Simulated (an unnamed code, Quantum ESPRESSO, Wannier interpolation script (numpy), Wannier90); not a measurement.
# Zr: intrinsic spin Hall effect, part 2 of 3

Aim: the intrinsic spin Hall conductivity of Zr and its change with filling.

Quantum ESPRESSO and Wannier90; PBE, plane waves, spinors with spin–orbit coupling; Wannier interpolation.

So far. Step 2 (The state with spin–orbit coupling): The run, held to time reversal, converged; its Fermi energy lies at 14.16 eV on this program's zero. Step 6 (A changed input): Every frozen state needs a function of its own, and at some k-point this window holds more states than there are functions. The top of the frozen window has to come down.

**7. Wannier90**

Level of this step: PBE plane-wave DFT on spinors with spin-orbit coupling, PseudoDojo norm-conserving fully relativistic potentials; Wannier functions (Wannier90).

The subspace is chosen for smoothness across the zone with the frozen states kept; with no localisation steps the functions are the projections of the trial orbitals on that subspace.

w.win

```
num_wann = 36
num_bands = 74
exclude_bands = 1-16
dis_win_max = 47.29
dis_froz_max = 17.16
dis_num_iter = 100
dis_conv_tol = 1e-7
dis_mix_ratio = 0.8
num_iter = 0
conv_tol = 1e-6
conv_window = 4
num_print_cycles = 50
guiding_centres = true
spinors = true
spn_formatted = true
write_u_matrices = true
begin projections
f=0.333333,0.666667,0.250000:s;p;d
f=0.666667,0.333333,0.750000:s;p;d
end projections
begin unit_cell_cart
ang
 3.23200000 0.00000000 0.00000000
 -1.61600000 2.79899410 0.00000000
 0.00000000 0.00000000 5.14700000
end unit_cell_cart
begin atoms_frac
Zr 0.33333333 0.66666667 0.25000000
Zr 0.66666667 0.33333333 0.75000000
end atoms_frac
mp_grid = 5 5 3
begin kpoints
 0.0000000000 0.0000000000 0.0000000000
 0.0000000000 0.0000000000 0.3333333333
 0.0000000000 0.0000000000 0.6666666667
 ... (the rest of the uniform mesh)
end kpoints
```

Run with:

```
$ OMP_NUM_THREADS=1 mpirun -n 2 wannier90.x w > wannier90.out
```

Output:

```text
[excerpt: banners, tables of k-points and intermediate centres left out]
                                    SYSTEM
                                    ------
                              Lattice Vectors (Ang)
                    a_1     3.232000   0.000000   0.000000
                    a_2    -1.616000   2.798994   0.000000
                    a_3     0.000000   0.000000   5.147000
                   Unit Cell Volume:      46.56156  (Ang^3)
                        Reciprocal-Space Vectors (Ang^-1)
                    b_1     1.944055   1.122401  -0.000000
                    b_2     0.000000   2.244801   0.000000
                    b_3     0.000000  -0.000000   1.220747
 *----------------------------------------------------------------------------*
 |   Site       Fractional Coordinate          Cartesian Coordinate (Ang)     |
 +----------------------------------------------------------------------------+
 | zr   1   0.33333   0.66667   0.25000   |   -0.00000   1.86600   1.28675    |
 | zr   2   0.66667   0.33333   0.75000   |    1.61600   0.93300   3.86025    |
 *----------------------------------------------------------------------------*
                                ------------
                                K-POINT GRID
[... cut ...]
  WF centre and spread   18  (  0.000008,  1.861330,  1.286750 )     1.30088526
  WF centre and spread   19  (  1.615976,  0.933012,  3.860250 )     2.53698880
  WF centre and spread   20  (  1.615976,  0.933012,  3.860250 )     2.53698880
  WF centre and spread   21  (  1.616009,  0.932993,  3.860250 )     2.86648546
  WF centre and spread   22  (  1.616009,  0.932993,  3.860250 )     2.86648546
  WF centre and spread   23  (  1.616030,  0.911019,  3.860250 )     2.75621542
  WF centre and spread   24  (  1.616030,  0.911019,  3.860250 )     2.75621542
  WF centre and spread   25  (  1.616005,  0.956911,  3.860250 )     2.75635325
  WF centre and spread   26  (  1.616005,  0.956911,  3.860250 )     2.75635325
  WF centre and spread   27  (  1.615999,  0.932999,  3.860250 )     1.24985438
  WF centre and spread   28  (  1.615999,  0.932999,  3.860250 )     1.24985438
  WF centre and spread   29  (  1.615991,  0.883675,  3.860250 )     1.31998933
  WF centre and spread   30  (  1.615991,  0.883675,  3.860250 )     1.31998933
  WF centre and spread   31  (  1.616000,  0.983343,  3.860250 )     1.31999458
  WF centre and spread   32  (  1.616000,  0.983343,  3.860250 )     1.31999458
  WF centre and spread   33  (  1.615992,  0.928293,  3.860250 )     1.30088685
  WF centre and spread   34  (  1.615992,  0.928293,  3.860250 )     1.30088685
  WF centre and spread   35  (  1.615992,  0.937664,  3.860250 )     1.30088527
  WF centre and spread   36  (  1.615992,  0.937664,  3.860250 )     1.30088527
  Sum of centres and spreads ( 29.088000, 50.381894, 92.646000 )    69.63061320
         Spreads (Ang^2)       Omega I      =    41.675179791
        ================       Omega D      =     0.044366231
                               Omega OD     =    27.911067293
    Final Spread (Ang^2)       Omega Total  =    69.630613316
 Writing checkpoint file w.chk... done
 *---------------------------------------------------------------------------*
 |                               PLOTTING                                    |
 *---------------------------------------------------------------------------*
 *===========================================================================*
 *===========================================================================*
 All done: wannier90 exiting
```

Wannier90's subspace iteration was stopped at its cap, which is common practice; the check of the interpolation is the first test of the model.

This step gave:

```yaml
gauge_invariant_spread: 41.68 Å²
diagonal_spread: 0.04437 Å²
off_diagonal_spread: 27.91 Å²
total_spread: 69.63 Å²
```

**8. Check of the interpolation**

Before any sum the model is held against the path.

w.win

```
(the same file with)
geninterp = true
```

Run with:

```
$ OMP_NUM_THREADS=1 postw90.x w > geninterp.out
```

Output:

```text
[excerpt: banners, tables of k-points and intermediate centres left out]
                                    SYSTEM
                                    ------
                              Lattice Vectors (Ang)
                    a_1     3.232000   0.000000   0.000000
                    a_2    -1.616000   2.798994   0.000000
                    a_3     0.000000   0.000000   5.147000
                   Unit Cell Volume:      46.56156  (Ang^3)
                        Reciprocal-Space Vectors (Ang^-1)
                    b_1     1.944055   1.122401  -0.000000
                    b_2     0.000000   2.244801   0.000000
                    b_3     0.000000  -0.000000   1.220747
 *----------------------------------------------------------------------------*
 |   Site       Fractional Coordinate          Cartesian Coordinate (Ang)     |
 +----------------------------------------------------------------------------+
 | zr   1   0.33333   0.66667   0.25000   |   -0.00000   1.86600   1.28675    |
 | zr   2   0.66667   0.33333   0.75000   |    1.61600   0.93300   3.86025    |
 *----------------------------------------------------------------------------*
 *-------------------------------- POSTW90 -----------------------------------*
 |  Number of Wannier Functions               :                36             |
 |  Number of electrons per state             :                 1             |
 |  Scissor shift applied to conduction bands :             0.000             |
 |  Number of valence bands                   :       not defined             |
 |  Fermi energy (eV)                         :             0.000             |
 |  Output verbosity (1=low, 5=high)          :                 1             |
 |  Timing Level (1=low, 5=high)              :                 1             |
[... cut ...]
 *----------------------------------------------------------------------------*
 *----------------------------------------------------------------------------*
 *------------------------Generic Band Interpolation--------------------------*
 |  Compute Properties at given k-points      :                 T             |
 |  Calculate band gradients                  :                 F             |
 |  Write data into a single file             :                 T             |
 *----------------------------------------------------------------------------*
 *---------------------------------- K-MESH ----------------------------------*
 +----------------------------------------------------------------------------+
 |                    Distance to Nearest-Neighbour Shells                    |
 |                    ------------------------------------                    |
 |          Shell             Distance (Ang^-1)          Multiplicity         |
 |          -----             -----------------          ------------         |
 +----------------------------------------------------------------------------+
 | The b-vectors are chosen automatically                                     |
 | The following shells are used:                       1,  2                 |
 +----------------------------------------------------------------------------+
 |                        Shell   # Nearest-Neighbours                        |
 |                        -----   --------------------                        |
 |                          1               2                                 |
 |                          2               6                                 |
 +----------------------------------------------------------------------------+
 | Completeness relation is fully satisfied [Eq. (B1), PRB 56, 12847 (1997)]  |
 +----------------------------------------------------------------------------+
 |                  b_k Vectors (Ang^-1) and Weights (Ang^2)                  |
 |                  ----------------------------------------                  |
 |            No.         b_k(x)      b_k(y)      b_k(z)        w_b           |
 |            ---        --------------------------------     --------        |
 +----------------------------------------------------------------------------+
 |                           b_k Directions (Ang^-1)                          |
 |                           -----------------------                          |
 |            No.           x           y           z                         |
 |            ---        --------------------------------                     |
 +----------------------------------------------------------------------------+
 Reading restart information from file w.chk :
 written on   at 19:46:50 ... done
 *---------------------------------------------------------------------------*
 |                      Generic Band Interpolation routines                  |
 *---------------------------------------------------------------------------*
 |                                All done.                                  |
 *---------------------------------------------------------------------------*
 *===========================================================================*
 *===========================================================================*
 All done: postw90 exiting
```

Wannier model against the run's bands. Electronic bands along the path, in eV, zero at the Fermi level; # counts the bands kept:

```csv
point,#5,#6,#7,#8,#9,#10,#11,#12
Γ,0.77,0.77,0.87,0.87,0.97,0.97,1.13,1.13
halfway,-0.95,-0.95,-0.56,-0.56,0.63,0.63,1.13,1.13
M,-2.17,-2.17,-0.30,-0.30,0.48,0.48,0.75,0.75
halfway,-2.05,-2.05,-0.67,-0.67,0.24,0.24,0.58,0.58
K,-1.29,-1.29,-1.12,-1.12,0.23,0.23,0.27,0.27
halfway,-1.20,-1.20,-1.09,-1.09,0.52,0.52,0.66,0.66
Γ,0.77,0.77,0.87,0.87,0.97,0.97,1.13,1.13
halfway,0.48,0.48,0.61,0.61,0.62,0.62,0.69,0.69
A,-0.09,-0.09,-0.09,-0.09,0.69,0.69,0.69,0.69
halfway,-0.80,-0.80,-0.80,-0.80,0.41,0.41,0.41,0.41
L,-1.09,-1.09,-1.09,-1.09,1.60,1.60,1.60,1.60
```

The same for DFT:

```csv
point,#5,#6,#7,#8,#9,#10,#11,#12
Γ,0.77,0.77,0.87,0.87,0.97,0.97,1.13,1.13
M,-2.18,-2.18,-0.26,-0.26,0.49,0.49,0.74,0.74
K,-1.36,-1.36,-1.18,-1.18,0.21,0.21,0.24,0.24
Γ,0.77,0.77,0.87,0.87,0.97,0.97,1.13,1.13
A,0.00,0.00,0.00,0.00,0.69,0.69,0.69,0.69
L,-1.09,-1.09,-1.09,-1.09,1.58,1.58,1.58,1.58
```

Numbers from this step:

```yaml
miss_along_the_path_near_the_fermi_energy_r_m_s: 0.0265 eV
miss_along_the_path_near_the_fermi_energy_largest: 0.0978 eV
```

**9. Sums over the zone**

The spin Berry curvature peaks sharply where spin–orbit coupling splits states near the Fermi energy, so the sum is repeated on finer meshes, and a temperature smooths the occupation step.

A script takes Wannier90's subspace and gauge as they are, with no iterations of its own, and reads the exact spin matrices. Pairs of states closer than 0.02 eV are damped in the spin and orbital sums (the key broadening serves the optics alone). Meshes are rounded to multiples of the Wannier mesh, and the results are averaged over the point group, which imposes its zeros and equalities. The key l_leaves_out drops the listed p shells from the orbital operator. 

berry.in

```
seed = w
model = wannier90
reduce_mesh = true
fermi_energy = 14.16355
temperature = 100
threads = 2
electrons = 8
meshes = 25 25 15  60 60 36  85 85 51
outer_window = 8.28 47.29
frozen_window = 8.28 17.16
l_leaves_out = 2 5  # p shells of the metals
broadening = 0.05
```

Run with:

```
$ python berry.py berry.in
```

Output:

```text
Wannier interpolation of Berry-phase quantities

 bands 74, functions 36, k-points 75 (5 5 3), neighbours 8
 states in the outer window: 68 to 72; frozen: 14 to 20
 subspace: Omega_I = 41.6752 A^2 [...]; least singular value of the projections 3.62e-02; [...]; share on the trial orbitals 0.9650
 total spread 69.6306 A^2
   n      centre (A)                     spread (A^2)
   1    0.0000    1.8660    1.2868     2.5370
   2    0.0000    1.8660    1.2868     2.5370
   3    0.0000    1.8660    1.2868     2.8665
   4    0.0000    1.8660    1.2868     2.8665
   5    0.0000    1.8880    1.2867     2.7562
   6    0.0000    1.8880    1.2867     2.7562
[...]
sums are averaged over 48 operations of the point group (24 with time reversal)
 Fermi level of the model for 8 electrons at 100 K: 14.1505 eV (-13 meV from the typed one)
 model ready after 21 s

 anomalous Hall conductivity at the Fermi level (S/cm)
   mesh            T = 0: yz          zx          xy    |  T: yz          zx          xy       seconds   points summed
   25   25   15          0.0         0.0         0.0  |         0.0         0.0         0.0      28.9      9375
   60   60   36          0.0         0.0         0.0  |         0.0         0.0         0.0      25.9      9975
   85   85   51          0.0         0.0         0.0  |         0.0         0.0         0.0      65.3     22275
 mesh 25 25 15: spin Hall z:xy x:yz y:zx    -283.4     -27.0      -1.2; orbital    2557.3    5774.7    5273.3; Nernst   0.000   0.000   0.000
 mesh 60 60 36: spin Hall z:xy x:yz y:zx    -266.9     -29.5       0.9; orbital    2514.7    5799.2    5292.3; Nernst   0.000   0.000   0.000
 mesh 85 85 51: spin Hall z:xy x:yz y:zx    -270.7     -30.5       1.2; orbital    2518.2    5775.4    5285.3; Nernst   0.000   0.000   0.000
 largest part removed by the averaging on the shifted mesh 25 25 15 (noise of model and mesh): ahc 0, shc 14, ohc 172

 at the Fermi level, T = 100 K: states below 8.000, density of states 1.997 /eV a cell
[...]
plasma energies xx yy zz (eV):    3.868    3.868    4.305
[...]
spin Hall conductivity ((hbar/e) S/cm); rows current, columns field
   x         0.0        0.0        0.0
             0.0        0.0      -30.5
             0.0       -1.2        0.0
   y         0.0        0.0       30.5
             0.0        0.0        0.0
             1.2        0.0        0.0
   z         0.0     -270.7        0.0
           270.7        0.0        0.0
             0.0        0.0        0.0
 orbital (atom-centred) Hall conductivity ((hbar/e) S/cm); rows current, columns field
   x         0.0        0.0        0.0
             0.0        0.0     5775.4
             0.0    -5285.3        0.0
   y         0.0        0.0    -5775.4
             0.0        0.0        0.0
          5285.3        0.0        0.0
   z         0.0     2518.2        0.0
         -2518.2        0.0        0.0
             0.0        0.0        0.0
[...]
done after 141 s
```

Run time: 2.4 min. Hardware: 2 threads; peak memory 0.42 GiB.

The model follows the run's bands within 1.5 eV of the Fermi energy to 26 meV r.m.s. and 98 meV at worst, inside the 50 and 400 meV that were set as limits.

On the meshes from coarse to fine the spin Hall component z:xy at 100 K reads -283, -267 and -271 (hbar/e) S/cm. The last step changes it by about 1 %, so at the Fermi energy the sum has settled for this model.

T = 100 K, mesh [85, 85, 51]. Table of spin Hall conductivity by shift of the Fermi energy, zero at the neutral filling; values in (hbar/e) S/cm:

```csv
shift of the Fermi energy (eV),z:xy,x:yz,y:zx
-1.50,235,274,283
-1.40,159,172,190
-1.35,406,187,201
-1.25,320,216,215
-1.20,311,335,333
-1.10,402,328,331
-1.00,205,101,98.9
-0.95,210,77.8,73
-0.85,225,48.5,42.6
-0.75,216,38.4,25
-0.70,189,10.9,18.6
-0.60,-7,6.5,11.3
-0.55,-25.6,5.6,8.7
-0.45,-58.1,13.5,17.9
-0.35,-104,216,222
-0.30,-75.6,108,111
-0.20,-87.2,20.1,22
-0.10,-215,3.1,3.7
-0.05,-324,4.6,2.6
0.00,-271,-30.5,1.2
0.05,-211,-50,-3.6
0.10,-103,-57.6,8.9
0.20,434,-85.7,35.8
0.30,109,-112,-70.5
0.35,31.1,-131,-104
0.45,-45.1,-180,-170
0.55,-172,-209,-213
0.60,-342,-262,-274
0.70,-580,-442,-472
0.75,-586,-502,-527
0.85,-514,-706,-717
0.95,-263,-516,-512
1.00,-204,-348,-357
1.10,-320,-496,-560
1.20,61,-273,-357
1.25,-82.7,-303,-372
1.35,-276,-205,-308
1.40,-276,-198,-305
1.50,-348,-283,-336
```

(Part 2 of 3 ends here.)

[Logs and program files are shortened in this print: banners, set-up blocks, solver, clock and traceback lines can be left out without a mark of their own.]

[Logs are printed without paths, hosts, clocks, repeated set-up lines and the standing remarks that a program may print on its own settings, such as how far it seeks lower states.]

[Hosts, paths, dates, database ids (printed as entryN), source tags and the programs' standing remarks are cut or masked in the printed files.]

[Where a cell is said to come from a database of computed structures, the database is the Materials Project.]

[Lattice constants of own cells that a recipe calls measured were typed without a cited source.]

[This study's Quantum ESPRESSO runs used version 7.5.]
